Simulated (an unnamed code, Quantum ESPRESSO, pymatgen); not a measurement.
# TiO2 (Rutile): a ladder of relaxations against experiment, part 2 of 2

The experiment: a structure determination of TiO2 (Rutile) (American Mineralogist 80 448 1995; from the Crystallography Open Database) gives coordinates of symmetry P4_2/mnm and, in the standard setting, a = 4.5922 Å, c = 2.9574 Å, at 300 K. Of 7 other database entries left by a screen for date, conditions and known doubts (one for each paper, copies merged, outliers from papers on other subjects dropped), 7 agree within 0.3 % on the edges; their volumes differ by -0.1 to +0.1 %. The database also has entries of this formula in I4_1/amd, Pbca and Pbcn, which weren't examined. The calculations give a static lattice, without the thermal and zero-point expansion that the measured cell holds, so a cell somewhat smaller than measured can be the better one. How near does each level of theory come, and at what cost?

Plane-wave DFT relaxations.

So far, conv a (Å): step 2 (PBE, the base run) 4.64; step 3 (LDA) 4.55; step 4 (RPBE) 4.69; step 5 (r2SCAN, cutoff 500 eV) 4.60.

**6. PBE (QE, PseudoDojo)**

Level of this step: DFT, PBE, plane waves, PseudoDojo 0.4.1 norm-conserving potentials, scalar-relativistic, no spin, cell and ions relaxed at zero pressure, no thermal or zero-point expansion (Quantum ESPRESSO).

PBE is run once more in Quantum ESPRESSO, as an independent check.

pw.in reads:

```
&control
  calculation = 'vc-relax'
  pseudo_dir = './'
  outdir = './tmp'
  disk_io = 'none'
  tstress = .true.
  tprnfor = .true.
  forc_conv_thr = 3.89e-04
  etot_conv_thr = 1.0e-4
  nstep = 60
/
&system
  ibrav = 0
  nat = 6
  ntyp = 2
  ecutwfc = 84
  ecutrho = 336
  occupations = 'smearing'
  smearing = 'fd'
  degauss = 0.00367
/
&electrons
  conv_thr = 3.0e-08
  mixing_beta = 0.4
  electron_maxstep = 120
/
&ions
/
&cell
  press_conv_thr = 0.15
/
ATOMIC_SPECIES
  Ti 47.867 Ti.upf
  O 15.999 O.upf
CELL_PARAMETERS angstrom
  4.59220000 0.00000000 0.00000000
  0.00000000 4.59220000 0.00000000
  0.00000000 0.00000000 2.95740000
ATOMIC_POSITIONS crystal
  Ti 0.00000000 0.00000000 0.00000000
  Ti 0.50000000 0.50000000 0.50000000
  O 0.30496000 0.30496000 0.00000000
  O 0.19504000 0.80496000 0.50000000
  O 0.69504000 0.69504000 0.00000000
  O 0.80496000 0.19504000 0.50000000
K_POINTS automatic
  6 6 9 0 0 0
```

Launch:

```sh
$ OMP_NUM_THREADS=1 mpirun -n 4 pw.x -nk 4 -in pw.in > pw.x.log
```

Numbers of over 12 decimals in the logs are rounded to 6 here.

The log of the run:

```text
Program PWSCF v.7.5 starts

     This program is part of the open-source Quantum ESPRESSO suite
     for quantum simulation of materials; please cite
         "P. Giannozzi et al., J. Phys.:Condens. Matter 21 395502 (2009);
         "P. Giannozzi et al., J. Phys.:Condens. Matter 29 465901 (2017);
         "P. Giannozzi et al., J. Chem. Phys. 152 154105 (2020);
          URL
     in publications or presentations arising from this work. More details at

[...]
0.00000000   0.00000149   0.00000000            0.00        0.22        0.00
   0.00000000   0.00000000   0.00000130            0.00        0.00        0.19

     Message from routine punch:
     Nothing written, as per user request (disk_io='none')

     [... timings left out ...]
=------------------------------------------------------------------------------=
   JOB DONE.
=------------------------------------------------------------------------------=
[key lines of the parts left out:]
!    total energy              =    -370.42274564 Ry
the Fermi energy is     9.7247 ev
convergence has been achieved in  18 iterations
```

Conventional cell: a = 4.6376 Å (+0.99 %), c = 2.9629 Å (+0.19 %); volume 10.620 Å³ an atom.

PBE (QE, PseudoDojo): volume error +2.2 %, against +2.5 % for PBE; the edges move by 0.13 % at most.

**7. PBE-D4**

Semilocal functionals miss long-range dispersion, so an attractive term is added, which should shrink the cell. D4 scales its coefficients with the atomic charges, which D3 doesn't.

input.yaml reads:

```yaml
crystal:
  lattice:
    - [4.5922, 0.0, 0.0]
    - [0.0, 4.5922, 0.0]
    - [0.0, 0.0, 2.9574]
  atoms:
    - { symbol: Ti, position: [0.0, 0.0, 0.0] }
    - { symbol: Ti, position: [0.5, 0.5, 0.5] }
    - { symbol: O, position: [0.30496, 0.30496, 0.0] }
    - { symbol: O, position: [0.19504, 0.80496, 0.5] }
    - { symbol: O, position: [0.69504, 0.69504, 0.0] }
    - { symbol: O, position: [0.80496, 0.19504, 0.5] }
kpoints:
  mp_grid: { grid: [6, 6, 9] }
scf:
  occupations: { method: fermi_dirac, width: 0.05 }
hamiltonian:
  xc: pbe
  pseudopotentials: { kind: paw, paw: { folder: soft_1 } }
  dispersion: d4
relax:
  f_tol: 0.01
  max_steps: 60
  cell: { stress_tol: 0.02 }
output:
  forces: true
  stress: true
```

Launch:

```sh
$ dft run input.yaml --threads 4 --pin off --max-ram 10240MiB --backend cpu --events-out ev --progress --plain --runs-dir out
```

The log of the run:

```text
[...]
Crystal: 6 atoms, lattice volume = 62.367 Å³
Basis set: ecut = 420 eV, 1217 PW (Γ), exchange–correlation on 64×64×40 points (8 copies of the dense FFT grid, shifted against one another)
Bands: 30, of which v1, the nominal top of the filled ones, is band 24 counted from 1 (23 counted from 0)
Symmetry: 16 space group operations
[...]
k-points: 50 of 324
[...]
cell:  # Å, volume = 62.7268 Å³
    - [4.607882, 0, 0.0]
    - [0, 4.607882, 0.0]
    - [0.0, 0.0, 2.954272]
  atoms:
    - { symbol: Ti, position: [0, 0, 0.0] }
    - { symbol: Ti, position: [0.5, 0.5, 0.5] }
    - { symbol: O, position: [0.304545, 0.304545, 0.0] }
    - { symbol: O, position: [0.195455, 0.804545, 0.5] }
    - { symbol: O, position: [0.695455, 0.695455, 0.0] }
    - { symbol: O, position: [0.804545, 0.195455, 0.5] }
[key lines of the parts left out:]
SCF converged after 5 iterations
Free energy (F): -7278.541853 eV
Fermi energy:    9.892482 eV
P = ⅓ Tr σ = 0.0024 GPa (0.024 kbar)
```

The job ended after 5.2 s (4 threads; peak memory 0.47 GiB).

Conventional cell: a = 4.6079 Å (+0.34 %), c = 2.9543 Å (-0.11 %); volume 10.454 Å³ an atom.

PBE-D4: volume error +0.6 %, against +2.5 % for PBE; the edges move by 0.77 % at most.

**8. r2SCAN+rVV10**

A dispersion term is added to r2SCAN, to see how much it pulls the cell in. rVV10 is a nonlocal functional of the density, not a sum over atom pairs. The cutoff is 500 eV.

Changes to input.yaml since step 7:

```diff
@@ -17,5 +17,5 @@
 hamiltonian:
-  xc: pbe
+  xc: r2scan
   pseudopotentials: { kind: paw, paw: { folder: soft_1 } }
-  dispersion: d4
+  dispersion: rvv10
 relax:
```

The log of the run:

```text
[...]
Crystal: 6 atoms, lattice volume = 62.367 Å³
Basis set: ecut = 500 eV, 1559 PW (Γ), exchange–correlation on 160×160×100 points (64 copies of the dense FFT grid, shifted against one another)
Bands: 30, of which v1, the nominal top of the filled ones, is band 24 counted from 1 (23 counted from 0)
Symmetry: 16 space group operations
[...]
k-points: 50 of 324
[...]
cell:  # Å, volume = 62.0504 Å³
    - [4.584779, 0, 0.0]
    - [0, 4.584779, 0.0]
    - [0.0, 0.0, 2.951943]
  atoms:
    - { symbol: Ti, position: [0, 0, 0.0] }
    - { symbol: Ti, position: [0.5, 0.5, 0.500000] }
    - { symbol: O, position: [0.304300, 0.304300, 0.0] }
    - { symbol: O, position: [0.195700, 0.804300, 0.500000] }
    - { symbol: O, position: [0.695700, 0.695700, 0.0] }
    - { symbol: O, position: [0.804300, 0.195700, 0.500000] }
[key lines of the parts left out:]
SCF converged after 6 iterations
Free energy (F): -7290.084118 eV
Fermi energy:    9.902980 eV
P = ⅓ Tr σ = 0.0010 GPa (0.010 kbar)
```

Run time: 14 s. Hardware: 4 threads; peak memory 0.68 GiB; 52 s of CPU time.

Conventional cell: a = 4.5848 Å (-0.16 %), c = 2.9519 Å (-0.18 %); volume 10.342 Å³ an atom.

r2SCAN+rVV10: volume error -0.5 %, against +0.1 % for r2SCAN; the edges move by 0.28 % at most.

**9. All runs together**

```
                 run  Δa (%)  Δc (%)     c/a  ΔV (%)  largest atom shift from the start (Å)  wall time
                 PBE   +1.12   +0.21  0.6382    +2.5                                  0.001      5.7 s
                 LDA   -0.94   -1.35  0.6413    -3.2                                  0.007      4.9 s
                RPBE   +2.08   +0.75  0.6356    +5.0                                  0.006      6.3 s
              r2SCAN   +0.12   -0.11  0.6425    +0.1                                  0.002        8 s
PBE (QE, PseudoDojo)   +0.99   +0.19  0.6389    +2.2                                  0.001          –
              PBE-D4   +0.34   -0.11  0.6411    +0.6                                  0.003      5.2 s
        r2SCAN+rVV10   -0.16   -0.18  0.6439    -0.5                                  0.004       14 s
```

The measured c/a is 0.6440. Shifts are changes of fractional coordinates times the final cell. The unnamed code times are on 4 threads of Intel Xeon 6975P-C (Granite Rapids), shared host.

**10. Results**

* measured volume: 10.394 Å³ an atom
* range over the levels shown, base settings: -3.2 to +5.0 %
* a, r2SCAN: 4.5976 Å (measured 4.5922 Å)
* c, r2SCAN: 2.9541 Å (measured 2.9574 Å)

In words: Among the levels shown here at base settings, second runs of a level in another program or with other potentials apart, nearest the measured volume is r2SCAN (+0.1 %) and furthest RPBE (+5.0 %). Thermal and zero-point motion add to the measured volume, from a few tenths of a percent in stiff or open networks to a few percent in soft salts, soft metals and crystals of the lightest elements, and a static lattice lacks it, so the fair target lies somewhat below the measured value, by an amount that wasn't calculated. The order among levels that lie close together is therefore not settled, and convergence was looked at for the base level at most. LDA and PBE bracket the measured volume, as they mostly do. Dispersion changes the volume by -1.9 points in PBE-D4 and -0.6 points in r2SCAN+rVV10. PBE (QE, PseudoDojo) lands -0.3 points from the PBE run in the unnamed code; its own cutoff and mesh weren't tested. Among the unnamed-code levels shown, wall times run from 4.9 s (LDA) to 14 s (r2SCAN+rVV10); they depend on the number of relaxation steps and on a shared host as well as on the functional. The series held 17 more runs that this account leaves out, of which 6 used unsound settings on purpose. Further levels at base settings are among them, so «nearest», «furthest» and the ranges hold for the levels shown alone.

[Logs are printed without paths, hosts, clocks, repeated set-up lines and the standing remarks that a program may print on its own settings, such as how far it seeks lower states.]

[Hosts, paths, dates, database ids (printed as entryN), source tags and the programs' standing remarks are cut or masked in the printed files.]

[Quantum ESPRESSO's closing line is left out.]
